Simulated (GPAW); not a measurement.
# BN (Qingsongite): accuracy against cost in an optics calculation

Numerical settings are varied one series at a time, to find where the response of BN (Qingsongite) stops changing and what that costs.

Method: DFT, PBE, plane-wave PAW (GPAW data sets), scalar-relativistic, RPA, optical limit, in GPAW 26.7.0.

## (1) The starting structure

Symmetry: F-43m, No. 216, cubic system. The conventional cell has a = 3.615 Å, b = 3.615 Å, c = 3.615 Å, α = 90.00°, β = 90.00°, γ = 90.00°. N has 4 B at 1.57 Å nearest. B has 4 N at 1.57 Å nearest. Farther neighbours and most contacts between anions are not listed.

## (2) Ground state

First the ground state: is it a metal or has it a gap?

gs.py

```python
from ase import Atoms
from ase.dft.bandgap import bandgap
from gpaw import GPAW, PW, FermiDirac

atoms = Atoms(['N', 'B'],
              cell=[[0.000000000000, 1.807500000000, 1.807500000000],
                    [1.807500000000, 0.000000000000, 1.807500000000],
                    [1.807500000000, 1.807500000000, 0.000000000000]],
              scaled_positions=[[0.750000000000, 0.750000000000, 0.750000000000],
                                [0.000000000000, 0.000000000000, 0.000000000000]],
              pbc=[True, True, True])
atoms.calc = GPAW(mode=PW(500), xc='PBE', kpts={'size': (11, 11, 11), 'gamma': True},
                  occupations=FermiDirac(0.05), maxiter=150, txt='gs.txt')
print('energy (eV)', atoms.get_potential_energy())
print('Fermi level (eV)', atoms.calc.get_fermi_level())
print('valence electrons', atoms.calc.get_number_of_electrons())
print('gap (eV)', bandgap(atoms.calc, output=None)[0])
print('direct gap (eV)', bandgap(atoms.calc, direct=True, output=None)[0])
atoms.calc.write('gs.gpw')
```

On the command line:

```console
OMP_NUM_THREADS=1 python gs.py
```

Numbers of over 12 decimals in the logs are rounded to 6 here.

Log:

```text
__  _  _
 | _ |_)|_||  |
 |__||  | ||/\| - 26.7.0

Versions:
  Python: 3.12.14
  ASE:    3.29.0
  Numpy:  2.5.5
  Scipy:  1.18.1
  Libxc:  7.0.0

Input parameters:
  mode=PW(ecut=500.0),
  kpts=MonkhorstPack(size=(11, 11, 11), gamma=True),
  maxiter=150,
  occupations=Occupations(name='fermi-dirac', width=0.05, fixmagmom=False),
  xc=XC(name='PBE')

Diagonalizing LCAO Hamiltonian
Converting LCAO to pw mode

[...]
|          6 |        18.937 |     0.000 |
|          7 |        20.368 |     0.000 |

Gap: 4.505 eV
Transition (v -> c):
  (s=0, k=0, n=3, [0.00, 0.00, 0.00]) -> (s=0, k=50, n=4, [0.45, 0.45, 0.00])
Direct/indirect transitions are different
Direct gap: 8.794 eV
Transition at: (s=0, k=0, n=3, [0.00, 0.00, 0.00])

--- standard output ---
energy (eV) -16.888443
Fermi level (eV) 12.342739
valence electrons 8.0
gap (eV) 4.505482
direct gap (eV) 8.794418
[key lines of the parts left out:]
Converged in 8 steps
Free energy:     -16.888443
dipole moment: (-3.793056, -3.793056, -3.793056)  # |e|*Ang
```

Run time: 3.6 s. Hardware: 1 thread of Arm Neoverse V2, shared host; peak memory 0.12 GiB.

There is a gap, 4.51 eV on this mesh (points off the mesh can give less), so no carriers' term is needed.

## (3) Bands for the response

The response needs many more empty bands than the density does.

nscf.py

```python
from ase.dft.bandgap import bandgap
from gpaw import GPAW, FermiDirac

calc = GPAW('gs.gpw').fixed_density(kpts={'size': (16, 16, 16), 'gamma': True}, nbands=23, convergence={'bands': 17},
                                    occupations=FermiDirac(0.001), txt='nscf.txt')
print('gap (eV)', bandgap(calc, output=None)[0])
print('direct gap (eV)', bandgap(calc, direct=True, output=None)[0])
print('top band over the Fermi level (eV)', min(calc.get_eigenvalues(kpt=k)[16] for k in range(len(calc.get_ibz_k_points()))) - calc.get_fermi_level())
calc.write('full.gpw', mode='all')
```

On the command line:

```console
OMP_NUM_THREADS=1 python nscf.py
```

Log:

```text
Diagonalizing LCAO Hamiltonian
Converting LCAO to pw mode
convergence criteria:
- Maximum integral of absolute [eigenst]ate change: 4e-08 eV^2 / valence electron
maximum number of iterations: 150

SCF iterations
|iter     |      energy | eigst |  dens |
|iter:   1||             | +3.15 |       |
|iter:   2||             | +1.34 |       |
|iter:   3||             | -0.99 |       |
|iter:   4||             | -2.68 |       |
|iter:   5||             | -4.56 |       |
|iter:   6||             | -6.15 |       |
|iter:   7||             | -7.50c|       |
SCF steps: 7
  __  _  _
 | _ |_)|_||  |
 |__||  | ||/\| - 26.7.0

Versions:
  Python: 3.12.14
  ASE:    3.29.0
  Numpy:  2.5.5
  Scipy:  1.18.1
  Libxc:  7.0.0

Input parameters:
  mode=PW(ecut=500.0),
  convergence={'bands': 17},
  gpts=array([14, 14, 14]),
  kpts=MonkhorstPack(size=(16, 16, 16), gamma=True),
  maxiter=150,
  nbands=23,
  occupations=Occupations(name='fermi-dirac', width=0.001, fixmagmom=False),
  parallel={},
  xc=XC(name='PBE')

--- standard output ---
gap (eV) 4.401130
direct gap (eV) 8.794418
top band over the Fermi level (eV) 41.582122
```

Run time: 13 s. Hardware: 1 thread; peak memory 0.15 GiB.

## (4) Dielectric function, RPA

Transitions between filled and empty bands, summed over the zone, give the optical response, so mesh, band count and broadening shape it.

The induced potential is part of this response.

df.py

```python
from gpaw.response.df import DielectricFunction

df = DielectricFunction('full.gpw', frequencies={'type': 'nonlinear', 'domega0': 0.03, 'omega2': 8},
                        ecut=60,
                        eta=0.15,
                        nbands=17,
                        txt='df.txt')
for direction in ['x']:
    df.get_dielectric_function(xc='RPA', direction=direction, filename=f'df_{direction}.csv')
```

On the command line:

```console
OMP_NUM_THREADS=1 python df.py
```

Log:

```text
Using integrator: PointIntegrator
NonLinearFrequencyDescriptor(from 0.000 to 72.933 eV, 510 points)
Nonperiodic BCs:  [False False False]
Using integrator: PointIntegrator
NonLinearFrequencyDescriptor(from 0.000 to 72.933 eV, 510 points)
Nonperiodic BCs:  [False False False]

Calculating chi0 body with:
    Ground state adapter containing:
    Number of spins: 1
    Number of kpoints: 4096
    Number of irreducible kpoints: 145
    Number of completely occupied states: 4
    Number of partially occupied states: 4

    Linear response parametrization:
    q_c: [0.0, 0.0, 0.0]
[...]
Calculating chi0 optical extensions with:
    Ground state adapter containing:
    Number of spins: 1
    Number of kpoints: 4096
    Number of irreducible kpoints: 145
    Number of completely occupied states: 4
    Number of partially occupied states: 4

    Linear response parametrization:
    Number of frequency points: 510
    Planewave cutoff: 60.0
    Number of bands: 17
    Number of planewaves: 15
    Broadening (eta): 0.15
Integrating chi0 head and wings.

Symmetries of q_c:
    Direct symmetries (Uq -> q): 24
    Indirect symmetries (TUq -> q): 24
In total 48 allowed symmetries.

145 groups of equivalent kpoints. 96.4599609375% reduction.

Integral kind: spectral function wings
```

Run time: 2.9 s. Hardware: 1 thread; peak memory 0.2 GiB.

Values under the direct gap are tails of Lorentzian lines. The Im ε, E ∥ x by photon energy; read off at these points:

| photon energy (eV) | Im ε, E ∥ x |
| --- | --- |
| 0.00 | 0 |
| 0.50 | 0.00339 |
| 1.00 | 0.00685 |
| 1.50 | 0.0105 |
| 2.00 | 0.0143 |
| 2.50 | 0.0186 |
| 3.00 | 0.0233 |
| 3.50 | 0.0287 |
| 4.00 | 0.0349 |
| 4.50 | 0.0425 |
| 5.00 | 0.0517 |
| 5.50 | 0.0633 |
| 6.00 | 0.0785 |
| 6.50 | 0.0993 |
| 7.00 | 0.129 |
| 7.50 | 0.177 |
| 8.00 | 0.266 |
| 8.50 | 0.511 |
| 9.00 | 2.04 |
| 9.50 | 4.37 |
| 10.00 | 6.96 |
| 10.50 | 7.69 |
| 11.00 | 8.81 |
| 11.50 | 11.2 |
| 12.00 | 14.2 |
| 12.50 | 11.5 |
| 13.00 | 8.32 |
| 13.50 | 6.29 |
| 14.00 | 5.33 |
| 14.50 | 7.02 |
| 14.59 | 7.20 |

The most distinct maxima of the Im ε, E ∥ x lie at 11.94 and 14.59 eV, the highest at 11.9 eV. 

## (5) K-mesh of the sum at mesh points

A plain sum over mesh points converges slowly, because sharp features of the joint density of states are sampled at few places.

df.py: that of step 4 with these lines changed.

```diff
@@ -5,3 +5,3 @@
                         eta=0.15,
-                        nbands=17,
+                        nbands=14,
                         txt='df.txt')
```

Each run of this series follows a band step on its own mesh, and only the first axis is run.

| k-mesh of the sum at mesh points | electronic dielectric constant ε∞, mean over x, y and z (by symmetry where fewer were run) | against the last (%) | curve against the last (%) | time | memory (GiB) |
| --- | --- | --- | --- | --- | --- |
| 7×7×7 | 4.569 | +0.81 | 19.9 | 4 s | 0.19 |
| 8×8×8 | 4.543 | +0.25 | 21.0 | 4.7 s | 0.19 |
| 11×11×11 | 4.528 | -0.08 | 13.4 | 6.9 s | 0.19 |
| 16×16×16 | 4.532 | +0.00 | 0.0 | 16 s | 0.2 |

The curve's departure is the area between Im ε of a run and of the last, over the area under the last, as far as both reach. Times are for 1 thread of Arm Neoverse V2, shared host, the bands' step included.

The Im ε has structure finer than the step of the table below, so its rows give means over 0.25 eV, whole bins alone (the curve runs from 0 to 15.0 eV). Peaks (eV: height): 7×7×7 10.519: 13.0, 11.252: 12.1, 11.944: 17.9, 13.169: 7.75; 11×11×11 11.866: 14.5, 13.339: 10.1; 16×16×16 11.944: 14.5, 14.586: 7.20.

The runs together. Table of Im ε by photon energy; means over each step:

| photon energy (eV) | 7×7×7 | 11×11×11 | 16×16×16 |
| --- | --- | --- | --- |
| 0.25 | 0.00174 | 0.00169 | 0.00169 |
| 0.50 | 0.00349 | 0.00339 | 0.00339 |
| 0.75 | 0.00526 | 0.00511 | 0.00510 |
| 1.00 | 0.00706 | 0.00686 | 0.00685 |
| 1.25 | 0.00890 | 0.00864 | 0.00863 |
| 1.50 | 0.0108 | 0.0105 | 0.0105 |
| 1.75 | 0.0128 | 0.0124 | 0.0124 |
| 2.00 | 0.0148 | 0.0144 | 0.0143 |
| 2.25 | 0.0169 | 0.0164 | 0.0164 |
| 2.50 | 0.0192 | 0.0186 | 0.0186 |
| 2.75 | 0.0216 | 0.0209 | 0.0209 |
| 3.00 | 0.0241 | 0.0233 | 0.0233 |
| 3.25 | 0.0268 | 0.0259 | 0.0259 |
| 3.50 | 0.0297 | 0.0287 | 0.0287 |
| 3.75 | 0.0329 | 0.0317 | 0.0317 |
| 4.00 | 0.0363 | 0.0350 | 0.0350 |
| 4.25 | 0.0400 | 0.0386 | 0.0385 |
| 4.50 | 0.0442 | 0.0425 | 0.0425 |
| 4.75 | 0.0488 | 0.0469 | 0.0468 |
| 5.00 | 0.0540 | 0.0517 | 0.0517 |
| 5.25 | 0.0598 | 0.0572 | 0.0572 |
| 5.50 | 0.0664 | 0.0634 | 0.0633 |
| 5.75 | 0.0740 | 0.0705 | 0.0704 |
| 6.00 | 0.0828 | 0.0787 | 0.0786 |
| 6.25 | 0.0933 | 0.0883 | 0.0882 |
| 6.50 | 0.106 | 0.0996 | 0.0994 |
| 6.75 | 0.121 | 0.113 | 0.113 |
| 7.00 | 0.139 | 0.130 | 0.130 |
| 7.25 | 0.163 | 0.151 | 0.150 |
| 7.50 | 0.195 | 0.178 | 0.178 |
| 7.75 | 0.238 | 0.216 | 0.214 |
| 8.00 | 0.305 | 0.269 | 0.267 |
| 8.25 | 0.422 | 0.356 | 0.352 |
| 8.50 | 0.728 | 0.537 | 0.524 |
| 8.75 | 1.55 | 1.01 | 1.02 |
| 9.00 | 1.77 | 1.86 | 2.01 |
| 9.25 | 3.76 | 3.47 | 2.85 |
| 9.50 | 5.55 | 4.71 | 4.38 |
| 9.75 | 6.41 | 5.58 | 5.67 |
| 10.00 | 7.29 | 6.00 | 6.87 |
| 10.25 | 8.42 | 6.86 | 7.47 |
| 10.50 | 11.7 | 7.98 | 7.76 |
| 10.75 | 7.88 | 8.80 | 8.41 |
| 11.00 | 7.95 | 9.83 | 8.93 |
| 11.25 | 11.2 | 10.3 | 10.7 |
| 11.50 | 10.6 | 11.4 | 11.4 |
| 11.75 | 14.7 | 13.5 | 13.5 |
| 12.00 | 15.4 | 13.2 | 14.1 |
| 12.25 | 7.91 | 11.0 | 13.3 |
| 12.50 | 7.27 | 11.0 | 11.6 |
| 12.75 | 6.94 | 11.1 | 9.69 |
| 13.00 | 6.23 | 8.53 | 8.34 |
| 13.25 | 7.21 | 9.39 | 7.23 |
| 13.50 | 5.20 | 9.49 | 6.25 |
| 13.75 | 4.20 | 6.76 | 5.10 |
| 14.00 | 5.84 | 4.68 | 5.39 |
| 14.25 | 5.80 | 4.57 | 6.69 |
| 14.50 | 6.56 | 4.56 | 7.05 |
| 14.75 | 8.57 | 4.70 | 6.78 |

Even the cheapest run, 7×7×7, lies within 1 % of the last. The curve still moves by 13 % between the last two runs.

## (6) Number of bands

Each empty band adds transitions at higher energy and a little to the static response.

df.py: that of step 5 with these lines changed.

```diff
@@ -5,3 +5,3 @@
                         eta=0.15,
-                        nbands=14,
+                        nbands=6,
                         txt='df.txt')
```

The other runs of the series differ from it in this setting alone.

| number of bands | electronic dielectric constant ε∞, mean over x, y and z (by symmetry where fewer were run) | against the last (%) | time | memory (GiB) |
| --- | --- | --- | --- | --- |
| 6 bands | 3.781 | -16.57 | 16 s | 0.19 |
| 8 bands | 4.384 | -3.25 | 16 s | 0.19 |
| 12 bands | 4.521 | -0.23 | 16 s | 0.2 |
| 17 bands | 4.532 | +0.00 | 16 s | 0.2 |

Times are for 1 thread of Arm Neoverse V2, shared host, the bands' step included.

The runs together. Table of Im ε by photon energy; read off at these points:

| photon energy (eV) | 6 bands | 12 bands | 17 bands |
| --- | --- | --- | --- |
| 0.00 | 0 | 0 | 0 |
| 0.25 | 0.00147 | 0.00169 | 0.00169 |
| 0.50 | 0.00294 | 0.00339 | 0.00339 |
| 0.75 | 0.00444 | 0.00511 | 0.00510 |
| 1.00 | 0.00596 | 0.00685 | 0.00685 |
| 1.25 | 0.00751 | 0.00864 | 0.00863 |
| 1.50 | 0.00911 | 0.0105 | 0.0105 |
| 1.75 | 0.0108 | 0.0124 | 0.0124 |
| 2.00 | 0.0125 | 0.0143 | 0.0143 |
| 2.25 | 0.0143 | 0.0164 | 0.0164 |
| 2.50 | 0.0162 | 0.0186 | 0.0186 |
| 2.75 | 0.0182 | 0.0209 | 0.0208 |
| 3.00 | 0.0203 | 0.0233 | 0.0233 |
| 3.25 | 0.0226 | 0.0259 | 0.0259 |
| 3.50 | 0.0251 | 0.0287 | 0.0287 |
| 3.75 | 0.0277 | 0.0317 | 0.0317 |
| 4.00 | 0.0306 | 0.0350 | 0.0349 |
| 4.25 | 0.0338 | 0.0385 | 0.0385 |
| 4.50 | 0.0373 | 0.0425 | 0.0425 |
| 4.75 | 0.0412 | 0.0468 | 0.0468 |
| 5.00 | 0.0455 | 0.0517 | 0.0517 |
| 5.25 | 0.0504 | 0.0571 | 0.0571 |
| 5.50 | 0.0560 | 0.0633 | 0.0633 |
| 5.75 | 0.0623 | 0.0704 | 0.0704 |
| 6.00 | 0.0697 | 0.0785 | 0.0785 |
| 6.25 | 0.0782 | 0.0880 | 0.0880 |
| 6.50 | 0.0884 | 0.0993 | 0.0993 |
| 6.75 | 0.101 | 0.113 | 0.113 |
| 7.00 | 0.116 | 0.129 | 0.129 |
| 7.25 | 0.135 | 0.150 | 0.150 |
| 7.50 | 0.159 | 0.177 | 0.177 |
| 7.75 | 0.192 | 0.213 | 0.214 |
| 8.00 | 0.240 | 0.265 | 0.266 |
| 8.25 | 0.316 | 0.348 | 0.349 |
| 8.50 | 0.462 | 0.510 | 0.511 |
| 8.75 | 0.887 | 0.981 | 0.984 |
| 9.00 | 1.83 | 2.03 | 2.04 |
| 9.25 | 2.63 | 2.81 | 2.82 |
| 9.50 | 3.99 | 4.36 | 4.37 |
| 9.75 | 5.19 | 5.57 | 5.59 |
| 10.00 | 6.62 | 6.94 | 6.96 |
| 10.25 | 6.87 | 7.47 | 7.49 |
| 10.50 | 7.08 | 7.67 | 7.69 |
| 10.75 | 7.79 | 8.51 | 8.53 |
| 11.00 | 7.84 | 8.79 | 8.81 |
| 11.25 | 10.3 | 11.0 | 11.0 |
| 11.50 | 10.3 | 11.1 | 11.2 |

From 12 bands on, the result stays within 1 % of the last run, at 98 % of its time.

## (7) Local-field cutoff

This series holds local fields. The dielectric matrix grows with this cutoff, and its cost grows faster.

df.py

```python
from gpaw.response.df import DielectricFunction

df = DielectricFunction('full.gpw', frequencies={'type': 'nonlinear', 'domega0': 0.03, 'omega2': 8},
                        ecut=10,
                        eta=0.15,
                        nbands=17,
                        txt='df.txt')
for direction in ['x']:
    df.get_dielectric_function(xc='RPA', direction=direction, filename=f'df_{direction}.csv')
```

The other runs of the series differ from it in this setting alone.

| local-field cutoff | electronic dielectric constant ε∞, mean over x, y and z (by symmetry where fewer were run) | against the last (%) | main peak (eV) | curve against the last (%) | time | memory (GiB) |
| --- | --- | --- | --- | --- | --- | --- |
| 10 eV | 4.722 | +7.77 | 11.90 | 16.3 | 16 s | 0.19 |
| 20 eV | 4.722 | +7.77 | 11.90 | 16.3 | 16 s | 0.19 |
| 40 eV | 4.545 | +3.72 | 11.91 | 9.3 | 16 s | 0.2 |
| 60 eV | 4.532 | +3.42 | 11.91 | 9.6 | 16 s | 0.2 |
| 100 eV | 4.477 | +2.16 | 11.94 | 5.9 | 17 s | 0.21 |
| 150 eV | 4.382 | +0.00 | 11.98 | 0.0 | 17 s | 0.27 |

Times are for 1 thread of Arm Neoverse V2, shared host, the bands' step included.

The runs together. Im ε against photon energy; read off at these points:

| photon energy (eV) | 10 eV | 60 eV | 150 eV |
| --- | --- | --- | --- |
| 0.00 | 0 | 0 | 0 |
| 0.50 | 0.00365 | 0.00339 | 0.00313 |
| 1.00 | 0.00737 | 0.00685 | 0.00632 |
| 1.50 | 0.0113 | 0.0105 | 0.00966 |
| 2.00 | 0.0154 | 0.0143 | 0.0132 |
| 2.50 | 0.0200 | 0.0186 | 0.0171 |
| 3.00 | 0.0251 | 0.0233 | 0.0214 |
| 3.50 | 0.0309 | 0.0287 | 0.0263 |
| 4.00 | 0.0378 | 0.0349 | 0.0321 |
| 4.50 | 0.0459 | 0.0425 | 0.0389 |
| 5.00 | 0.0559 | 0.0517 | 0.0472 |
| 5.50 | 0.0686 | 0.0633 | 0.0576 |
| 6.00 | 0.0853 | 0.0785 | 0.0712 |
| 6.50 | 0.108 | 0.0993 | 0.0897 |
| 7.00 | 0.141 | 0.129 | 0.116 |
| 7.50 | 0.194 | 0.177 | 0.158 |
| 8.00 | 0.293 | 0.266 | 0.236 |
| 8.50 | 0.570 | 0.511 | 0.450 |
| 9.00 | 2.30 | 2.04 | 1.78 |
| 9.50 | 4.92 | 4.37 | 3.71 |
| 10.00 | 7.73 | 6.96 | 5.87 |
| 10.50 | 8.48 | 7.69 | 6.53 |
| 11.00 | 9.72 | 8.81 | 7.39 |
| 11.50 | 12.3 | 11.2 | 9.56 |
| 11.87 | 15.8 | 14.4 | 12.8 |
| 12.00 | 15.5 | 14.2 | 13.2 |
| 12.50 | 12.1 | 11.5 | 11.7 |
| 13.00 | 8.64 | 8.32 | 8.67 |
| 13.50 | 6.38 | 6.29 | 6.58 |
| 14.00 | 5.70 | 5.33 | 5.24 |
| 14.50 | 7.40 | 7.02 | 7.14 |
| 14.59 | 7.60 | 7.20 | 7.45 |
| 14.68 | 7.52 | 7.16 | 7.63 |

The last two runs still differ by 2.2 %, so the local-field cutoff isn't converged to 1 % within this series. The curve still moves by 6 % between the last two runs. The first 2 runs hold no local fields at all, since the cutoff lies under the shortest reciprocal vector.

## (8) What came out

| Property | Result |
| --- | --- |
| k-mesh of the sum at mesh points | 7×7×7 (4.569, 4 s) |
| number of bands | 12 bands (4.521, 16 s) |
| local-field cutoff | not converged (4.382, 17 s) |

Settings that hold the static response within 1 %: number of bands: 12 bands; k-mesh of the sum at mesh points: 7×7×7. Not converged here: local-field cutoff. The static response is most sensitive to the number of bands, where the cheapest run is off by 16.6 %. Converging each setting alone doesn't prove that they hold together. Convergence concerns the numerics only. Excitons and phonon-assisted transitions are missing; PBE gaps are as a rule too small, which pulls the onset down and ε∞ up. The sum runs over mesh points, so small or evenly spaced maxima can still be ripples of the mesh.

[Machine, clock and banner lines and Python warnings are left out of the logs.]

[Logs are printed without paths, hosts, clocks, repeated set-up lines and the standing remarks that a program may print on its own settings, such as how far it seeks lower states.]

[Hosts, paths, dates, database ids (printed as entryN), source tags and the programs' standing remarks are cut or masked in the printed files.]
